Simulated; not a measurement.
# CdF2 (model structure): what the settings do to the optical spectrum

How far do the settings move the optical read-outs of CdF2 (model structure)? The cell was made here by substitution or stacking, whether or not such a phase is known.

Main program and level: unnamed code; DFT, PBE, plane-wave PAW, default files, scalar-relativistic, independent-particle optical response without local fields.

Most raw output is cut from this account.

**1. Set-up**

The cell holds 3 atoms: 1 Cd and 2 F. Its edges and angles: a = 3.157 Å, b = 3.155 Å, c = 28.128 Å, α = 90.0°, β = 90.0°, γ = 89.9°. All Cl replaced by F in a single layer of CdCl2. Vacuum lies along c. The height across the vacuum is the one that the program set for its solve, not the one typed.

**2. Relaxation**

The structure was built or cut out here, so it is relaxed before any spectrum is computed.

This step: DFT, PBE, plane-wave PAW, default files, scalar-relativistic, relaxation.

input.yaml reads:

```yaml
crystal:
  lattice:
    - [3.15743456, 0.0, 0.0]
    - [0.00502785, 3.15497897, 0.0]
    - [0.0, 0.0, 18.82076046]
  atoms:
    - { symbol: Cd, position: [0.00858746, 0.49800599, 0.50009281] }
    - { symbol: F, position: [0.0, 0.0, 0.44250487] }
    - { symbol: F, position: [0.50758646, 0.51474692, 0.55749513] }
  periodic: [true, true, false]
kpoints:
  mp_grid: { grid: [8, 8, 1] }
scf:
  occupations: { method: fermi_dirac, width: 0.05 }
hamiltonian:
  xc: pbe
  pseudopotentials: { kind: paw }
output:
  forces: true
  stress: true
relax:
  f_tol: 0.02
  max_steps: 50
  cell: {}
```

Launch:

```console
$ dft run input.yaml --threads 4 --pin off --max-ram 8192MiB --backend cpu --events-out ev --progress --plain --runs-dir out
```

Elapsed: 2 min, on 4 threads of Intel Xeon Platinum 8259CL at 2.50GHz (Skylake/Cascade Lake), shared host; peak memory 0.86 GiB.

With the open boundary the program solves in a cell lengthened to 28.1 Å along the normal; volumes below are of that cell.

The steps of the relaxation (22 of 28):

| step | energy less that of the first step (eV) | largest force component (eV/Å) | volume (Å³) |
| --- | --- | --- | --- |
| 1 | 0.0000 | 4.4510 | 280.21 |
| 2 | -1.3927 | 1.2532 | 308.22 |
| 4 | -1.6475 | 0.1192 | 341.77 |
| 5 | -1.6502 | 0.1652 | 341.79 |
| 6 | -1.6643 | 0.0638 | 337.07 |
| 7 | -1.6773 | 0.2407 | 327.07 |
| 9 | -1.8095 | 0.3200 | 297.86 |
| 10 | -1.8967 | 0.3084 | 283.63 |
| 11 | -1.9720 | 0.4330 | 271.65 |
| 13 | -2.0253 | 0.0163 | 279.89 |
| 14 | -2.0253 | 0.0006 | 280.11 |
| 15* | -2.1708 | 0.0079 | 280.11 |
| 16 | -2.2666 | 0.0418 | 286.92 |
| 18 | -2.3280 | 0.1827 | 302.05 |
| 19 | -2.3369 | 0.0093 | 298.99 |
| 20 | -2.3370 | 0.0003 | 299.00 |
| 22 | -2.3997 | 0.0499 | 306.38 |
| 23 | -2.4008 | 0.0019 | 306.48 |
| 24 | -2.4005 | 0.0018 | 307.02 |
| 25 | -2.4006 | 0.0003 | 306.89 |
| 27 | -2.4074 | 0.0022 | 307.41 |
| 28* | -2.4076 | 0.0022 | 307.41 |

Relaxation steps marked * repeat the geometry before them on a plane-wave basis chosen anew for their cell, so energy and pressure can jump there. Other such steps can lie between the rows shown.

| cell as run | before | after | change |
| --- | --- | --- | --- |
| a (Å) | 3.157 | 3.551 | +12.5 % |
| b (Å) | 3.155 | 3.551 | +12.6 % |
| γ (°) | 89.91 | 60.06 | -33.2 % |

The atoms that moved most (Å, along periodic axes as changes of fractional coordinates times the final cell, across vacuum about the mean position):

| atom | dx | dy | dz | length |
| --- | --- | --- | --- | --- |
| Cd1 | 0.413 | -0.401 | -0.001 | 0.576 |
| F2 | -0.549 | -0.133 | 0.088 | 0.572 |
| F3 | 0.136 | 0.534 | -0.087 | 0.558 |

The relaxed structure:

```
Cd F
1.0
     3.43143    0.91483    0.00000
     0.91959    3.43012    0.00000
     0.00000    0.00000   28.12841
Cd F
1 2
Direct
  0.17207 0.33759 0.33458
  0.83873 0.00423 0.29920
  0.50538 0.67093 0.36994
```

The relaxation ends with a largest force component of 0.0022 eV/Å.

**3. Spectrum**

The spectrum is a sum over vertical transitions between filled and empty bands at the fixed density, so many empty bands are needed.

This step: DFT, PBE, plane-wave PAW, default files, scalar-relativistic, independent-particle optical response without local fields.

input.yaml reads:

```yaml
crystal:
  lattice:
    - [3.4314250001, 0.9148337505, 0.0]
    - [0.919586417, 3.4301214125, 0.0]
    - [0.0, 0.0, 28.1284082774]
  atoms:
    - { symbol: Cd, position: [0.172069967, 0.3375915743, 0.3345768229] }
    - { symbol: F, position: [-0.161272087, 0.0042339623, 0.2991978191] }
    - { symbol: F, position: [0.50537604, 0.6709273734, 0.3699397227] }
  periodic: [true, true, false]
kpoints:
  mp_grid: { grid: [9, 9, 1] }
scf:
  occupations: { method: fixed }
hamiltonian:
  xc: pbe
  pseudopotentials: { kind: paw }
output:
  optics:
    e_range: [0, 15]
    de: 0.05
    sigma: 0.1
    nscf_kmesh: { grid: [16, 16, 1] }
    bands: { spectra_wanted_up_to: 15 }
```

Elapsed: 1.9 min, on 4 threads; peak memory 3.1 GiB.

Read-outs, printed or worked out from the files:

| Item | Value |
| --- | --- |
| static polarisability along x | 0.6198 Å |
| onset (0.5 % absorbance, or the direct gap if higher) | 4.903 eV |
| strongest absorbance peak | 9.497 eV |
| peak absorbance | 7.917 % |
| least direct gap on the mesh | 3.870 eV |
| bands summed | 51 |
| spectra valid up to | 19.81 eV |
| program's estimate of the k-sum error in Im epsilon | 0.09 % |
| electrons in the f-sum | 6.862 |

The absorbance of the free sheet, E ∥ x or y by photon energy; read off at these points:

photon energy (eV), absorbance of the free sheet, E ∥ x or y (%) and a bar:
```
    3.750       0.00 
    4.000       0.05 
    4.250       0.14 #
    4.500       0.22 #
    4.750       0.29 #
    5.000       1.51 ######
    5.150       2.90 ###########
    5.250       2.74 ##########
    5.500       2.46 #########
    5.750       2.33 #########
    6.000       2.22 ########
    6.250       2.12 ########
    6.500       2.03 ########
    6.750       1.94 #######
    7.000       1.86 #######
    7.250       2.23 ########
    7.500       2.76 ##########
    7.750       2.68 ##########
    8.000       2.59 ##########
    8.250       2.57 ##########
    8.500       2.78 ###########
    8.750       3.06 ############
    9.000       3.85 ###############
    9.250       6.00 #######################
    9.500       7.92 ##############################
    9.750       3.66 ##############
   10.000       2.46 #########
   10.250       2.38 #########
   10.500       2.22 ########
   10.750       2.27 #########
   11.000       2.03 ########
   11.250       2.45 #########
   11.500       3.06 ############
   11.750       2.88 ###########
   12.000       3.96 ###############
   12.250       5.12 ###################
   12.500       3.53 #############
   12.750       3.08 ############
   13.000       4.09 ###############
   13.250       2.84 ###########
   13.500       3.60 ##############
   13.700       4.60 #################
   13.750       4.58 #################
   14.000       3.53 #############
   14.250       3.12 ############
   14.500       4.17 ################
   14.750       5.66 #####################
   15.000       7.64 #############################
```

The most distinct maxima of the absorbance of the free sheet, E ∥ x or y lie at 5.15, 9.50, 12.25, 13.00 and 13.70 eV, the highest at 9.5 eV. 

**4. Uniaxial strain, x +4.0 %**

Deforming the cell changes overlaps and with them gaps and oscillator strengths.

input.yaml: that of step 3 with these lines changed.

```diff
@@ -2,4 +2,4 @@
   lattice:
-    - [3.4314250001, 0.9148337505, 0.0]
-    - [0.919586417, 3.4301214125, 0.0]
+    - [3.5686820001, 0.9148337505, 0.0]
+    - [0.9563698737, 3.4301214125, 0.0]
     - [0.0, 0.0, 28.1284082774]
@@ -11,3 +11,3 @@
 kpoints:
-  mp_grid: { grid: [9, 9, 1] }
+  mp_grid: { grid: [8, 9, 1] }
 scf:
```

The job ended after 1.8 min (4 threads; peak memory 3.2 GiB; 7 min of CPU time).

Read-outs, printed or worked out from the files:

* static polarisability along x: 0.6291 Å
* onset (0.5 % absorbance, or the direct gap if higher): 4.632 eV
* strongest absorbance peak: 14.66 eV
* peak absorbance: 7.158 %
* least direct gap on the mesh: 3.744 eV
* bands summed: 52
* spectra valid up to: 19.84 eV
* electrons in the f-sum: 6.814

The atoms keep their fractional positions in the strained cell; they aren't relaxed.

The static polarisability goes from 0.620 to 0.629 Å, the least direct gap goes from 3.87 to 3.74 eV and the onset goes from 4.90 to 4.63 eV, at about the same cost.

**5. What came out**

```yaml
static_polarisability_along_x: 0.620 Å
onset_0p5_absorbance_or_the_direct_gap_if_higher: 4.90 eV
strongest_absorbance_peak: 9.50 eV
peak_absorbance: 7.92 %
```

In words: The static polarisability moves in “uniaxial strain, x +4.0 %” (+2 %). The absorbance passes 0.5 % only at 4.90 eV, 1.03 eV above the least direct gap: the lowest transitions are weak or forbidden for this polarisation, or few states take part. Excitons and phonon-assisted transitions are missing, and so are local fields; PBE gaps are as a rule too small, which pulls the onset down and the polarisability up. In the base run ε includes the program's bounded estimate of what the bands above those summed add. In the base run the cell is 28.1 Å high, and the in-plane polarisability is (ε − 1) times that height over 4π; a run in another cell uses its own height.

[Logs are printed without paths, hosts, clocks, repeated set-up lines and the standing remarks that a program may print on its own settings, such as how far it seeks lower states.]

[Hosts, paths, dates, database ids (printed as entryN), source tags and the programs' standing remarks are cut or masked in the printed files.]
